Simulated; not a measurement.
# Where Pt_Al puts its levels in the gap of AlN (F-43m)

Wanted: the transition levels of a substitutional impurity in AlN (F-43m), from a cell of 54 host atoms with 1 Al taken out and 1 Pt put in.

Main program and level: unnamed code; place-levels on r2SCAN runs: charge-transition levels and formation energies with image-charge correction and potential alignment at the atomic sites; PAW set soft_1.

## Step 1: Set-up

The cell holds 54 atoms: 26 Al, 27 N and 1 Pt. Cell: a = 9.269 Å, b = 9.269 Å, c = 9.269 Å, α = 60.0°, β = 60.0°, γ = 60.0°. It derives from AlN (space group F-43m). Nearest the centre at fractional (0.333, 0.667, 0.667): Pt35 at 0.00 Å, N34 at 1.89 Å, N30 at 1.89 Å, N18 at 1.89 Å, N36 at 1.89 Å, Al23 at 3.09 Å, Al31 at 3.09 Å, Al5 at 3.09 Å.

Structure file:

```xyz
54
Lattice="0.0000 6.5542 6.5542 6.5542 0.0000 6.5542 6.5542 6.5542 0.0000" Properties=species:S:1:pos:R:3 pbc="T T T"
Al    0.0000    0.0000    0.0000
N     1.0924    1.0924    1.0924
Al    2.1847    2.1847    0.0000
N     3.2771    3.2771    1.0924
Al    4.3695    4.3695    0.0000
N     5.4618    5.4618    1.0924
Al    2.1847    0.0000    2.1847
N     3.2771    1.0924    3.2771
Al    4.3695    2.1847    2.1847
N     5.4618    3.2771    3.2771
Al    6.5542    4.3695    2.1847
N     7.6466    5.4618    3.2771
Al    4.3695    0.0000    4.3695
N     5.4618    1.0924    5.4618
Al    6.5542    2.1847    4.3695
N     7.6466    3.2771    5.4618
Al    8.7389    4.3695    4.3695
N     9.8313    5.4618    5.4618
Al    0.0000    2.1847    2.1847
N     1.0924    3.2771    3.2771
Al    2.1847    4.3695    2.1847
N     3.2771    5.4618    3.2771
Al    4.3695    6.5542    2.1847
N     5.4618    7.6466    3.2771
Al    2.1847    2.1847    4.3695
N     3.2771    3.2771    5.4618
Al    4.3695    4.3695    4.3695
N     5.4618    5.4618    5.4618
Al    6.5542    6.5542    4.3695
N     7.6466    7.6466    5.4618
Al    4.3695    2.1847    6.5542
N     5.4618    3.2771    7.6466
Al    6.5542    4.3695    6.5542
N     7.6466    5.4618    7.6466
Pt    8.7389    6.5542    6.5542
N     9.8313    7.6466    7.6466
Al    0.0000    4.3695    4.3695
N     1.0924    5.4618    5.4618
Al    2.1847    6.5542    4.3695
N     3.2771    7.6466    5.4618
Al    4.3695    8.7389    4.3695
N     5.4618    9.8313    5.4618
Al    2.1847    4.3695    6.5542
N     3.2771    5.4618    7.6466
Al    4.3695    6.5542    6.5542
N     5.4618    7.6466    7.6466
Al    6.5542    8.7389    6.5542
N     7.6466    9.8313    7.6466
Al    4.3695    4.3695    8.7389
N     5.4618    5.4618    9.8313
Al    6.5542    6.5542    8.7389
N     7.6466    7.6466    9.8313
Al    8.7389    8.7389    8.7389
N     9.8313    9.8313    9.8313
```

Screening for the image-charge correction: ε∞ = 4.64, ε0 = 8.51, computed on the host (DFPT, PBEsol, on the r2SCAN cell), and a cell off the functional's own equilibrium shifts the ionic part.

The cell's shortest repeat is 9.3 Å.

## Step 2: Charge states

A transition level is the Fermi level at which two charge states cost the same, so each charge needs its own total energy, at its own relaxed structure.

Random displacements of about 0.05 Å break the site symmetry at the start, so that the relaxation can reach a distorted minimum if there is one. Forces are taken at one point at (¼, ¼, ¼). The cell holds 1 electron more than the neutral one, with a uniform background that keeps it neutral on the whole.

The sampling was tested on the host first: at the k-points planned (1x1x1 shifted 0.25 0.25 0.25) its energy lies 0.045 eV an atom from the dense-mesh value, so the final energies take a denser sampling.

One of the inputs; charge, spin and start change from state to state.

The input, qm1.relax/input.yaml:

```yaml
crystal:
  lattice:
    - [0.0, 2.18472995, 2.18472995]
    - [2.18472995, 0.0, 2.18472995]
    - [2.18472995, 2.18472995, 0.0]
  atoms:
    - { symbol: Al, position: [0.0, 0.0, 0.0] }
    - { symbol: "N", position: [0.25, 0.25, 0.25] }
  supercell: [3, 3, 3]
  defects: [{ substitution: { at: 34, symbol: Pt } }]
total_charge: -1
basis:
  ecutwfc: 500
  xc_grid: 2
hamiltonian:
  xc: r2scan
  pseudopotentials: { kind: paw, paw: { folder: soft_1 } }
kpoints:
  mp_grid: { grid: [1, 1, 1], shift: [0.25, 0.25, 0.25] }
scf:
  occupations: { method: fixed }
  max_iter: 60
output:
  forces: true
  charged_corrections: { epsilon: 4.64, static_epsilon: 8.51 }
relax:
  f_tol: 0.02
  max_steps: 80
  random_displacement: { amplitude: 0.05, seed: 2741 }
checkpoint:
  write: "../qm1.relax.run"
  compress: false
  write_wavefunctions: true
  write_every: 100000
```

Run with:

```bash
$ dft run input.yaml --threads 4 --pin off --max-ram 7536MiB --backend cpu --events-out ev --progress --plain --runs-dir out
```

The relaxed structure is kept and the sampling changed to a 2×2×2 shifted mesh.

The run of this state that the levels use, under r2SCAN:

The input, qm1.point/input.yaml:

```yaml
crystal:
  checkpoint: "../qm1.relax.run"
  host: checkpoint
total_charge: -1
basis:
  ecutwfc: 500
  xc_grid: 2
hamiltonian:
  xc: r2scan
  pseudopotentials: { kind: paw, paw: { folder: soft_1 } }
kpoints:
  mp_grid: { grid: [2, 2, 2], shift: [0.5, 0.5, 0.5] }
scf:
  occupations: { method: fermi_dirac, width: 0.01 }
  max_iter: 60
output:
  forces: true
  eigenvalues: true
  charged_corrections:
    epsilon: 4.64
    static_epsilon: 8.51
    defect_position: [0.333333, 0.666667, 0.666667]
  eigenstates: { localisation: true }
  populations: true
  band_densities: [{ bands: [v1, v1] }, { bands: [c1, c1] }]
  write_density: true
  write_potential: true
  volumetric_format: npy
checkpoint:
  read: "../qm1.relax.run"
  write: "../qm1.point.run"
  compress: false
  write_wavefunctions: false
  write_every: 100000
```

Relaxations under r2SCAN at one point at (¼, ¼, ¼); times on 4 threads of Arm Neoverse V1, shared host:

```tsv
charge	moment (μB)	occupations	outcome	steps	largest displacement against the far atoms (Å)	time
−1	0	fixed	converged	15	0.45	2.3 min
0	1	fixed	converged	10	0.22	3.5 min
+1	0	fixed	converged	10	0.20	99 s
+1	2	fixed	converged	18	0.18	6.3 min
−1	2	fixed	converged	7	0.36	2.5 min
```

Single points under r2SCAN at a 2×2×2 shifted mesh; times on 4 threads of Arm Neoverse V1, shared host:

```tsv
charge	moment (μB)	occupations	outcome	time
−1	0	fermi-dirac	converged	50 s
0	1	fermi-dirac	converged	2.1 min
+1	0	fermi-dirac	converged	56 s
+1	2	fermi-dirac	converged	2.6 min
−1	2	fermi-dirac	converged	2.1 min
```

Distances (Å) from Pt35 to the nearest atoms after relaxation with r2SCAN:

```tsv
charge	moment (μB)	1.	2.	3.	4.	5.	6.
−1	0	N 1.98	N 2.07	N 2.07	N 2.48	Al 2.63	Al 2.84
−1	2	N 2.05	N 2.17	N 2.17	N 2.17	Al 2.96	Al 2.96
0	1	N 2.06	N 2.06	N 2.13	N 2.14	Al 3.04	Al 3.04
+1	0	N 2.01	N 2.03	N 2.04	N 2.06	Al 3.09	Al 3.09
+1	2	N 2.01	N 2.02	N 2.04	N 2.12	Al 3.06	Al 3.06
```

## Step 3: Levels against the band edges, r2SCAN

A charged cell interacts with its images and the background, and its potential has another zero than the host's. place-levels removes the first by a point-charge model, screened by the static dielectric constant since the ions have relaxed around the charge, and the second by comparing potentials at atoms far from the defect.

The host is a run of the defect-free crystal in the same cutoffs, grids and k-points, so that basis and sampling errors cancel in part in the differences. The host is run in a cell of 2 atoms on a matching mesh. Its band edges are searched through the zone by a band path, so the gap is smaller than, or equal to, that on the mesh. Chemical potentials are energies per atom of Al (fcc) and Pt (fcc), run with the same functional and cutoff.

The input, levels.point.yaml:

```yaml
host:
  run: host.point.run
states: [qm1.point.run, q0_M1.point.run, qp1.point.run, qp1_M2.point.run, qm1_M2.point.run]
geometry_from:
  qm1.point.run: qm1.relax.run
  q0_M1.point.run: q0_M1.relax.run
  qp1.point.run: qp1.relax.run
  qp1_M2.point.run: qp1_M2.relax.run
  qm1_M2.point.run: qm1_M2.relax.run
  host.point.run: host.relax.run
chemical_potentials:
  Al:
    energy: -540.418346
    dataset: <sha256 of the dataset>
  Pt:
    energy: -12538.255568
    dataset: "<sha256 of the dataset>"
epsilon: 4.64
static_epsilon: 8.51
vertical:
  - { from: qm1.point.run, to: qm1.point_neutral.run }
  - { from: qp1.point.run, to: qp1.point_neutral.run }
  - { from: qp1_M2.point.run, to: qp1_M2.point_neutral.run }
  - { from: qm1_M2.point.run, to: qm1_M2.point_neutral.run }
```

Run with:

```bash
$ dft place-levels levels.point.yaml -- --threads 4 --pin off --max-ram 7536MiB
```

Numbers of over 12 decimals in the logs are rounded to 6 here.

Log:

```text
[... repeated set-up lines and file paths are left out, and long positions are rounded to six places ...]
(+1/0) 1.295 eV above the valence edge, 2.623 eV under the conduction edge
(0/-1) 2.319 eV above the valence edge, 1.599 eV under the conduction edge
formation energy of charge +1: +6.507 eV with the Fermi level at the valence edge
formation energy of charge 0: +7.802 eV with the Fermi level at the valence edge
formation energy of charge -1: +10.121 eV with the Fermi level at the valence edge
vertical -1 to 0: no energy, since no alignment is typed
  the change from vertical[0].from (qm1.point.run) to vertical[0].to (qm1.point_neutral.run): by its potential at epsilon 4.64 it stands at 0.377 0.738 0.707, with an rms radius of about 2.2 Å (0.6 2.1 0.7 Å across the planes of the cell's vectors); [...]
vertical +1 to 0: no energy, since no alignment is typed
  the change from vertical[1].from (qp1.point.run) to vertical[1].to (qp1.point_neutral.run): by its potential at epsilon 4.64 it stands at 0.378 0.717 0.711, with an rms radius of about 1.8 Å (1.1 1.0 1.1 Å across the planes of the cell's vectors); [...]
vertical +1 to 0: no energy, since no alignment is typed
  the change from vertical[2].from (qp1_M2.point.run) to vertical[2].to (qp1_M2.point_neutral.run): by its potential at epsilon 4.64 it stands at 0.373 0.704 0.711, with an rms radius of about 1.9 Å (1.1 1.1 1.1 Å across the planes of the cell's vectors); [...]
vertical -1 to 0: no energy, since no alignment is typed
  the change from vertical[3].from (qm1_M2.point.run) to vertical[3].to (qm1_M2.point_neutral.run): by its potential at epsilon 4.64 it stands at 0.377 0.711 0.704, with an rms radius of about 1.6 Å (0.9 0.9 1.0 Å across the planes of the cell's vectors); [...]
  edges by r2scan, gap 3.918 eV; the host is sampled to repeats of 18.54 Å
  the defect's cells are sampled to repeats of 18.54 Å, like sampling
  charge +1: -37065.8652 eV with its correction of +0.709 eV, at epsilon 8.51, aligned at sites: +0.4127 eV, mean over 19 atomic sites at or beyond 4.63 Å from the host's site at [0.3332, 0.6666, 0.6666] by the defect at [0.3333, 0.6667, 0.6667], with [...]
  charge 0: +0.000 eV for its dipole among its images, +0.000 omitted
  charge -1: -37048.8496 eV with its correction of -0.183 eV, at epsilon 8.51, aligned at sites: +0.4791 eV, mean over 19 atomic sites at or beyond 4.63 Å from the host's site at [0.3332, 0.6666, 0.6666] by the defect at [0.3333, 0.6667, 0.6667], with [...]
  charge +1: states[2] (qp1.point.run) stands 0.239 eV higher, with a moment of 0.00 μB against 2.00
  charge -1: states[0] (qm1.point.run) stands 0.270 eV higher, with a moment of 0.00 μB against 2.00
  of states[3] (qp1_M2.point.run): stability_check_not_made
  of states[1] (q0_M1.point.run): its alignment with the host at atomic sites is doubtful: the mean over the far sites moves by +0.1184 eV from their farther parts to their nearer, more than 0.05 eV. [...]
  of states[4] (qm1_M2.point.run): its alignment with the host at atomic sites is doubtful: the mean over the far sites moves by +0.2627 eV from their farther parts to their nearer, more than 0.05 eV. [...]
  of states[2] (qp1.point.run): its alignment with the host at atomic sites is doubtful: the mean over the far sites moves by -0.0645 eV from their farther parts to their nearer, more than 0.05 eV. [...]
  of states[0] (qm1.point.run): it parts from the run at its places by a charge that spreads by about 2.1 Å along one vector (1.3 Å or more is wide), by its potential at epsilon 4.64, taken for that of held ions (one typed too small widens it), where the cell [...]
  of vertical[0].from (qm1.point.run): it parts from the run at its places by a charge that spreads by about 2.1 Å along one vector (1.3 Å or more is wide), by its potential at epsilon 4.64, taken for that of held ions (one typed too small widens it), where [...]
  of vertical[0].to (qm1.point_neutral.run): stability_check_not_made
  of vertical[1].from (qp1.point.run): its displacements don't fall off away from the defect: farther atoms stand 0.01 Å off the host's places. [...]
  of vertical[1].to (qp1.point_neutral.run): its displacements don't fall off away from the defect: farther atoms stand 0.01 Å off the host's places. [...]
  of vertical[2].from (qp1_M2.point.run): stability_check_not_made
  of vertical[2].to (qp1_M2.point_neutral.run): it set out from the moments of a save, which an earlier run chose (saved_moments_taken); seeded_moment_not_kept; stability_check_not_made
  of vertical[3].from (qm1_M2.point.run): stability_check_not_made
  of vertical[3].to (qm1_M2.point_neutral.run): it set out from the moments of a save, which an earlier run chose (saved_moments_taken); seeded_moment_not_kept; stability_check_not_made
```

The job ended after 0.6 s (4 threads of Arm Neoverse V1, shared host).

Levels between the charges placed, in eV above the valence top:

```tsv
	gap (eV)	(+1/0)	(0/−1)
r2SCAN	3.92	1.30	2.32
```

Corrections by state:

```tsv
charge	moment (μB)	image terms and alignment (eV)	band filling (eV)	ε used	over the lowest of its charge, as the program ranks them, band filling apart (eV)
+1	2.0	0.709	-	8.51	0.000
0	1.0	0.000	-	-	0.000
−1	2.0	-0.183	-	8.51	0.000
+1	0.0	0.706	-	8.51	0.239
−1	0.0	-0.181	-	8.51	0.270
```

The charged structures listed were also run neutral, and place-levels reads from each pair, by the potential or the spins, how wide the charge is by which they differ; that can be the carrier of either run.

```tsv
charge	rms radius (Å)	spread where it is widest against the cell (Å)	wide from (Å)	reading
+1	1.9	1.13	1.31	narrow
−1	1.6	0.96	1.31	narrow
```

The neutral runs of these pairs need not share the spin of the lowest neutral state, and very wide values only mean spread over the cell.

From the program's caveats on the states, each cut to its opening words:

- charge +1 (2 μB), 0 (1 μB), −1 (2 μB): flagged: stability check not made
- charge 0 (1 μB): its alignment with the host at atomic sites is doubtful: the mean over the far sites moves by +0.1184 eV from their farther parts to their nearer, more than [...]
- charge −1 (2 μB): its alignment with the host at atomic sites is doubtful: the mean over the far sites moves by +0.2627 eV from their farther parts to their nearer, more than [...]
- charge +1: its alignment with the host at atomic sites is doubtful: the mean over the far sites moves by -0.0645 eV from their farther parts to their nearer, more than [...]
- charge +1: the host's ions (past the first shell or, of a walk that freed a part, those that it held) aren't shown at rest: they stand up to 0.092 Å off their sites, 1.55 [...]
- charge +1: its displacements don't fall off away from the defect: farther atoms stand 0.01 Å off the host's places
- charge −1: it parts from the run at its places by a charge that spreads by about 2.1 Å along one vector (1.3 Å or more is wide), by its potential at epsilon 4.64, taken [...]
- charge −1: its alignment with the host at atomic sites is doubtful: the mean over the far sites moves by +0.2220 eV from their farther parts to their nearer, more than [...]

The host's formation energy from the elements is -1.603 eV per atom; it sets how far the chemical potentials can move.

Limit set by the element alone; other compounds of these elements are not counted. Chemical potentials from the elements' reference states: Al 0.00 eV, N -3.21 eV, Pt 0.00 eV. Formation energies (Al-rich), with the Fermi level at the valence top and at the conduction bottom (gap 3.92 eV):

```tsv
charge	at valence top (eV)	at conduction bottom (eV)	correction included (eV)
+1	6.51	10.43	0.71
0	7.80	7.80	0.00
−1	10.12	6.20	-0.18
```

(Fermi level (eV), lowest formation energy (eV)): (0.00, 6.51), (0.36, 6.86), (0.71, 7.22), (1.07, 7.57), (1.42, 7.80), (1.78, 7.80), (2.14, 7.80), (2.49, 7.63), (2.85, 7.27), (3.21, 6.91), (3.56, 6.56), (3.92, 6.20)

Limit set by the element alone; other compounds of these elements are not counted. Chemical potentials from the elements' reference states: N 0.00 eV, Al -3.21 eV, Pt 0.00 eV. Formation energy by charge state (N-rich; gap 3.92 eV):

```tsv
charge	at valence top (eV)	at conduction bottom (eV)	correction included (eV)
+1	3.30	7.22	0.71
0	4.60	4.60	0.00
−1	6.92	3.00	-0.18
```

```tsv
Fermi level (eV)	lowest formation energy (eV)
0.00	3.30
0.36	3.66
0.71	4.01
1.07	4.37
1.42	4.60
1.78	4.60
2.14	4.60
2.49	4.42
2.85	4.07
3.21	3.71
3.56	3.35
3.92	3.00
```

## Step 4: The same at the relaxations' own k-points

The relaxations' own energies give the levels at their sampling, for comparison.

The input, levels.relax_mesh.yaml:

```yaml
host:
  run: host.relax.run
states: [qm1.relax.run, q0_M1.relax.run, qp1.relax.run, qp1_M2.relax.run, qm1_M2.relax.run]
chemical_potentials:
  Al:
    energy: -540.418346
    dataset: <sha256 of the dataset>
  Pt:
    energy: -12538.255568
    dataset: "<sha256 of the dataset>"
```

Run with:

```bash
$ dft place-levels levels.relax_mesh.yaml -- --threads 4 --pin off --max-ram 7536MiB
```

Log:

```text
(+1/0) 1.402 eV above the valence edge, 2.468 eV under the conduction edge
(0/-1) 2.287 eV above the valence edge, 1.583 eV under the conduction edge
formation energy of charge +1: +5.994 eV with the Fermi level at the valence edge
formation energy of charge 0: +7.396 eV with the Fermi level at the valence edge
formation energy of charge -1: +9.683 eV with the Fermi level at the valence edge
  edges by r2scan, gap 3.870 eV; the host is sampled to repeats of 9.27 Å
[... the lines on each state left out ...]
```

The job ended after 0.16 s (4 threads).

Levels between neighbouring charges, in eV above the valence top:

```tsv
	gap (eV)	(+1/0)	(0/−1)
one point at (¼, ¼, ¼)	3.87	1.40	2.29
a 2×2×2 shifted mesh	3.92	1.30	2.32
```

Going from one point at (¼, ¼, ¼) to a 2×2×2 shifted mesh moves the levels that carry no band-filling term by up to 0.11 eV and formation energies against the elements by up to 0.51 eV.

## Step 5: Outcome

```json
{"gap of the host": "3.92 eV (r2SCAN)", "level (plus 1/0)": "1.30 eV above the valence top", "level (0/minus 1)": "2.32 eV above the valence top", "lowest of the charges placed, just above the valence top (0.02 eV)": "+1", "lowest of the charges placed, just below the conduction bottom (0.02 eV)": "−1", "lowest formation energy at mid-gap of the charges run, Al-rich": "7.80 eV", "lowest formation energy at mid-gap of the charges run, N-rich": "4.60 eV"}
```

What this shows: Of the charges placed (−1, 0 and +1), the lowest changes at 1.30 eV (+1/0) and 2.32 eV (0/−1) above the valence top, in a gap of 3.92 eV. Charges above +1 and below −1 were not placed, so these runs say nothing of levels that involve them. States placed: +1 at 2 μB and 0 μB; 0 at 1 μB; −1 at 2 μB and 0 μB. Other spin states or structures, where not listed, weren't placed. Pt is taken at its element; compounds, which aren't counted here, bound the chemical potentials and would shift these formation energies. Going from one point at (¼, ¼, ¼) to a 2×2×2 shifted mesh moves the levels that carry no band-filling term by up to 0.11 eV and formation energies against the elements by up to 0.51 eV. The program doubts the alignment of potentials for at least one state, a sign that the cell is small. Keep in mind: r2SCAN makes the gap too small and tends to spread out bound carriers; where a gas molecule sets a chemical potential or the host's formation energy, its binding is uncorrected; spin–orbit coupling, which can matter with heavy atoms, is left out; force components of up to 0.44 eV/Å remain in a run at the final settings.

[Logs are printed without paths, hosts, clocks, repeated set-up lines and the standing remarks that a program may print on its own settings, such as how far it seeks lower states.]

[Hosts, paths, dates, database ids (printed as entryN), source tags and the programs' standing remarks are cut or masked in the printed files.]

[Where a table of states has a column of steps, it counts the stored structures, which are thinned; the runs took as many ionic steps or more.]

[A defect's name tells the site on which it was built; relaxed atoms can leave that site.]

[For some hosts the program warned that the k-mesh of the response run may be too coarse for force constants and the static dielectric constant; such warnings are not shown here.]
